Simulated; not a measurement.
# The vacancy V_N in GaN (F-43m) at charge +3, part 2 of 2

How does the lattice of GaN (F-43m) respond to V_N at charge +3, and which states lie at the filling edge? The model is a cell of 54 host atoms with 1 N taken out.

Plane-wave PAW DFT, r2SCAN and HSE06; relaxation and single points of a defect supercell at fixed charge in a uniform background.

So far: The starting structure; Relaxation, r2SCAN.

## Step 3: Single point

Level of this step: plane-wave PAW DFT, r2SCAN; single point of a supercell at fixed charge in a uniform background; PAW set soft_1.

This run also reports how far each state near the gap is spread.

The input, qp3.semi/input.yaml:

```yaml
crystal:
  checkpoint: "../qp3.relax.run"
  host: checkpoint
total_charge: 3
basis:
  ecutwfc: 500
  xc_grid: 2
hamiltonian:
  xc: r2scan
  pseudopotentials: { kind: paw, paw: { folder: soft_1 } }
kpoints:
  mp_grid: { grid: [2, 2, 2], shift: [0.5, 0.5, 0.5] }
scf:
  occupations: { method: fixed }
  max_iter: 100
output:
  forces: true
  charged_corrections:
    epsilon: 6.0
    static_epsilon: 10.56
    defect_position: [0.416667, 0.416667, 0.416667]
  eigenvalues: true
  eigenstates: { localisation: true }
checkpoint:
  read: "../qp3.relax.run"
  write: "../qp3.semi.run"
  compress: false
  write_wavefunctions: false
  write_every: 100000
```

Started as:

```
> dft run input.yaml --threads 32 --pin off --max-ram 84787MiB --backend cuda --events-out ev --progress --plain --runs-dir out --max-vram 78GiB
```

Numbers of over 12 decimals in the logs are rounded to 6 here.

Log:

```text
[...]
crystal.checkpoint: the structure is that of <dir>, a `relax` run, at its step 6: its result, under r2scan at a charge of 3 e; 53 atoms read, 0 with a starting moment; crystal.structure_sha256 for this input is
[...]
device memory: the entry about to start is reckoned to put 10.8 GiB on a device that reports 167.2 GiB free (of which the cap on the GPU budget leaves the run 78.0 GiB)
GPU FFT provider: cuFFT
GPU libraries: cuBLAS 13.8.1, cuFFT 12.4.0, cuSOLVER 12.3.2
GPU matrix products: emulated (plane waves: as basis.precision tells), large ones in fixed point in workspaces of 1.00 GiB
Crystal: 53 atoms, lattice volume = 614.353 Å³
Basis set: ecut = 500 eV, 15593 PW (Γ), exchange–correlation on 144×144×144 points (8 copies of the dense FFT grid, shifted against one another)
Bands: 292, of which v1, the nominal top of the filled ones, is band 239 counted from 1 (238 counted from 0)
Symmetry: 1 space group operations
[...]
k-points: 4 of 8 (time reversal used)
[...]
Stability of the state it starts from, as read at its close in the unpolarized treatment: not read negative (Ritz values of 1 − χ₀K, real part plus size of imaginary part, from 1.2 to 1.3, by its mixing steps under no symmetry)
[...]
GPU buffer pool allocated for 373248 grid points (all kernels)
GPU transforms: local potential and band sums: pruned to the plane-wave sphere, on 72×72×72
[...]
SCF iter   1: F=—  HF=-112404.653937 eV  |Δ(HF+E_count)|=         —  Δρ=1.00e-6  dr2=6.17e-9  dr2_τ=2.94e-10  Hψ=2885
[...]
SCF iter   2: F=-112404.653937 eV  HF=-112404.653937 eV  |Δ(HF+E_count)|=   1.11e-9  Δρ=6.44e-7  dr2=2.65e-9  dr2_τ=3.37e-11  Hψ=2140
SCF 1 converged in 2 iterations: F = -112404.653937 eV  dr2 = 2.65e-9
[...]
SCF converged after 2 iterations
Free energy (F): -112404.653937 eV
[...]
Internal energy: -112404.653937 eV  (E = F + TS)
E sigma→0 (E₀):  -112404.653937 eV
Fermi energy:    9.206422 eV
[...]
--- Forces (eV/Å), atoms counted from 1 ---
  atom   1  Ga     0.00099488     0.00086927     0.00232730
  atom   2  N     -0.00037324     0.00002590    -0.00052429
  [... 4 atoms left out ...]
  [... 47 more lines of this table ...]
  max |Σ_I F_I| component: 2.10e-3 eV/Å
--- Charged-cell corrections in eV (Makov–Payne, q = +3.000 e, ε = 6.000 of the electrons, 10.560 with the ions) ---
[...]
E_corr1          = +3.669272  (monopole, q²α_M/2εL)
  F Makov-Payne    = n/a  (the rows are of the electrons' constant alone; dft place-levels tells what screens the charge)
[...]
--- Band table (eV) ---
[...]
```

Wall time 2 s (1 × NVIDIA GB200 with 32 threads of Arm Neoverse V2, shared host); peak memory 1.7 GiB.

States next to the filling edge at the first k-point, on the run's own zero (eigenstates.tsv). The participation number counts the atoms that a state is spread over, of 53; bands count from 0.

```tsv
spin	band	energy (eV)	occupation	participation	largest share on	share
both	233	8.525	2.00	25.5	N47	0.08
both	234	8.558	2.00	23.4	N53	0.09
both	235	8.727	2.00	32.4	N18	0.05
both	236	8.727	2.00	32.4	N49	0.05
both	237	9.206	2.00	26.8	N35	0.06
both	238	9.206	2.00	26.8	N37	0.06
both	239	10.290	0.00	12.2	Ga28	0.14
both	240	12.226	0.00	47.8	Ga27	0.04
both	241	13.175	0.00	13.5	Ga27	0.23
both	242	13.598	0.00	10.7	Ga32	0.23
both	243	13.598	0.00	10.7	Ga44	0.24
```

Under r2SCAN at the first k-point of a 2×2×2 shifted mesh, the highest filled state is spread over 27 of 53 atoms, and the lowest empty one, 1.08 eV above it, is spread over 12 of 53 atoms.

## Step 4: Levels and charges at this geometry, HSE06

Exact exchange opens the gap and lessens the self-interaction that spreads bound carriers; this run is a single point, since a relaxation would cost many times more. This run also reports how far each state near the gap is spread.

qp3.hybm/input.yaml, as its differences from qp3.semi/input.yaml of step 3:

```diff
@@ -5,6 +5,6 @@
 basis:
-  ecutwfc: 500
+  ecutwfc: 420
   xc_grid: 2
 hamiltonian:
-  xc: r2scan
+  xc: hse06
   pseudopotentials: { kind: paw, paw: { folder: soft_1 } }
@@ -24,4 +24,3 @@
 checkpoint:
-  read: "../qp3.relax.run"
-  write: "../qp3.semi.run"
+  write: "../qp3.hybm.run"
   compress: false
```

Log:

```text
[...]
davidson cushion auto → on  (no smearing: the cushion is to keep the highest requested band from converging to the state above it; pin scf.eigensolver.cushion to override)
[...]
Crystal: 53 atoms, lattice volume = 614.353 Å³
Basis set: ecut = 420 eV, 12039 PW (Γ), exchange–correlation on 128×128×128 points (8 copies of the dense FFT grid, shifted against one another)
Bands: 292, of which v1, the nominal top of the filled ones, is band 239 counted from 1 (238 counted from 0)
Symmetry: 1 space group operations
[...]
k-points: 4 of 8 (time reversal used)
[...]
SCF iter   1: F=—  HF=-112202.635061 eV  |Δ(HF+E_count)|=         —  Δρ=1.32e-1  dr2=8.53e1  Hψ=3467
[...]
SCF iter   2: F=—  HF=-112182.204145 eV  |Δ(HF+E_count)|=    2.04e1  Δρ=6.55e-2  dr2=2.09e1  Hψ=3096
[...]
SCF 3 converged in 5 iterations: F = -112190.284196 eV  dr2 = 6.83e-8
[...]
hybrid outer 2: dexx = +1.922e-5 eV, tail = 7.20e-7 eV, Δε = 3.46e-3 eV (about 1.07e-4 eV left of the loop's levels), ΔF = 4.04e-3 eV/Å (tail 8.53e-4)
hybrid SCF converged: 2 outer / 12 inner (+9 warm-up), last move |dexx| = 1.92e-5 eV, tail = 7.20e-7 eV
Stability not checked: this state was not tested for a lower state beside it, because the functional holds exact exchange (a hybrid, or Hartree-Fock), whose exchange loop this test does not read (fock_operator; see scf.lower_state_search)
Free energy (F): -112190.284190 eV
[...]
Internal energy: -112190.284190 eV  (E = F + TS)
E sigma→0 (E₀):  -112190.284190 eV
Fermi energy:    8.655072 eV
[...]
--- Forces (eV/Å), atoms counted from 1 ---
  atom   1  Ga     0.00026596     0.00012789     0.00162455
  atom   2  N      0.00925884     0.00963186     0.00897467
  [... 4 atoms left out ...]
  [... 47 more lines of this table ...]
  max |Σ_I F_I| component: 5.96e-5 eV/Å
[...]
E_corr1          = +3.669272  (monopole, q²α_M/2εL)
[...]
--- Band table (eV) ---
[...]
```

The job ended after 13 s (1 × NVIDIA GB200 with 32 threads; peak memory 3.3 GiB).

Under HSE06 at a 2×2×2 shifted mesh the largest force component on this structure is 0.08 eV/Å.

Under HSE06 at the first k-point of a 2×2×2 shifted mesh, the highest filled state is spread over 27 of 53 atoms, and the lowest empty one, 1.78 eV above it, is spread over 12 of 53 atoms.

From the caveats of place-levels on the HSE06 run of this state at a 2×2×2 shifted mesh, each cut to its opening words:

- charge +3: how wide its charge is, is not read beside other atoms or cores, and a band state would take no correction
- charge +3: its alignment with the host at atomic sites is doubtful: the mean over the far sites moves by -0.4251 eV from their farther parts to their nearer, more than [...]
- charge +3: its displacements don't fall off away from the defect: farther atoms stand 0.011 Å off the host's places

## Step 5: Outcome

| Quantity | Value |
| --- | --- |
| charge | +3 |
| total moment | none, the run has no spin polarisation |
| energy gained in the first finished relaxation of this state as set up | 2.64 eV, from the randomly displaced start |
| largest displacement from the ideal sites (r2SCAN) | 0.36 Å |
| atoms nearest to the centre (r2SCAN) | Ga 2.30, Ga 2.31, Ga 2.31, Ga 2.31, N 3.17, N 3.17, N 3.17, N 3.18, N 3.18, N 3.18, N 3.18, N 3.18, N 3.18, N 3.18 Å |
| correction by place-levels, image charge and alignment (HSE06) | 1.38 eV |
| highest filled state at the first k-point (r2SCAN, 2×2×2 shifted mesh) | spread over 27 of 53 atoms |
| lowest empty state at the first k-point (r2SCAN, 2×2×2 shifted mesh) | 1.08 eV above it, spread over 12 of 53 atoms |
| highest filled state at the first k-point (HSE06, 2×2×2 shifted mesh) | spread over 27 of 53 atoms |
| lowest empty state at the first k-point (HSE06, 2×2×2 shifted mesh) | 1.78 eV above it, spread over 12 of 53 atoms |

In words: At charge +3 the cell relaxes by 2.64 eV from its start (a figure that depends in part on that start) in its first finished relaxation; after the last one (r2SCAN) atoms stand up to 0.36 Å from the ideal sites; at the first k-point (r2SCAN, 2×2×2 shifted mesh) the highest filled state is spread over 27 of 53 atoms and the lowest empty one lies 1.08 eV above it. place-levels (HSE06) holds charge +3 at 0 μB, and puts (+3/+2) at 0.23 eV above the valence top, with a gap of 3.00 eV. The energy fell by 2.636 eV from the randomly displaced start; against the sites as typed, Ga28 ends farthest off, by 0.36 Å, once the mean shift is taken out. Limits (r2SCAN results): r2SCAN makes the gap too small and tends to spread out bound carriers.

[Logs are printed without paths, hosts, clocks, repeated set-up lines and the standing remarks that a program may print on its own settings, such as how far it seeks lower states.]

[Hosts, paths, dates, database ids (printed as entryN), source tags and the programs' standing remarks are cut or masked in the printed files.]

[A defect's name tells the site on which it was built; relaxed atoms can leave that site.]

[For some hosts the program warned that the k-mesh of the response run may be too coarse for force constants and the static dielectric constant; such warnings are not shown here.]
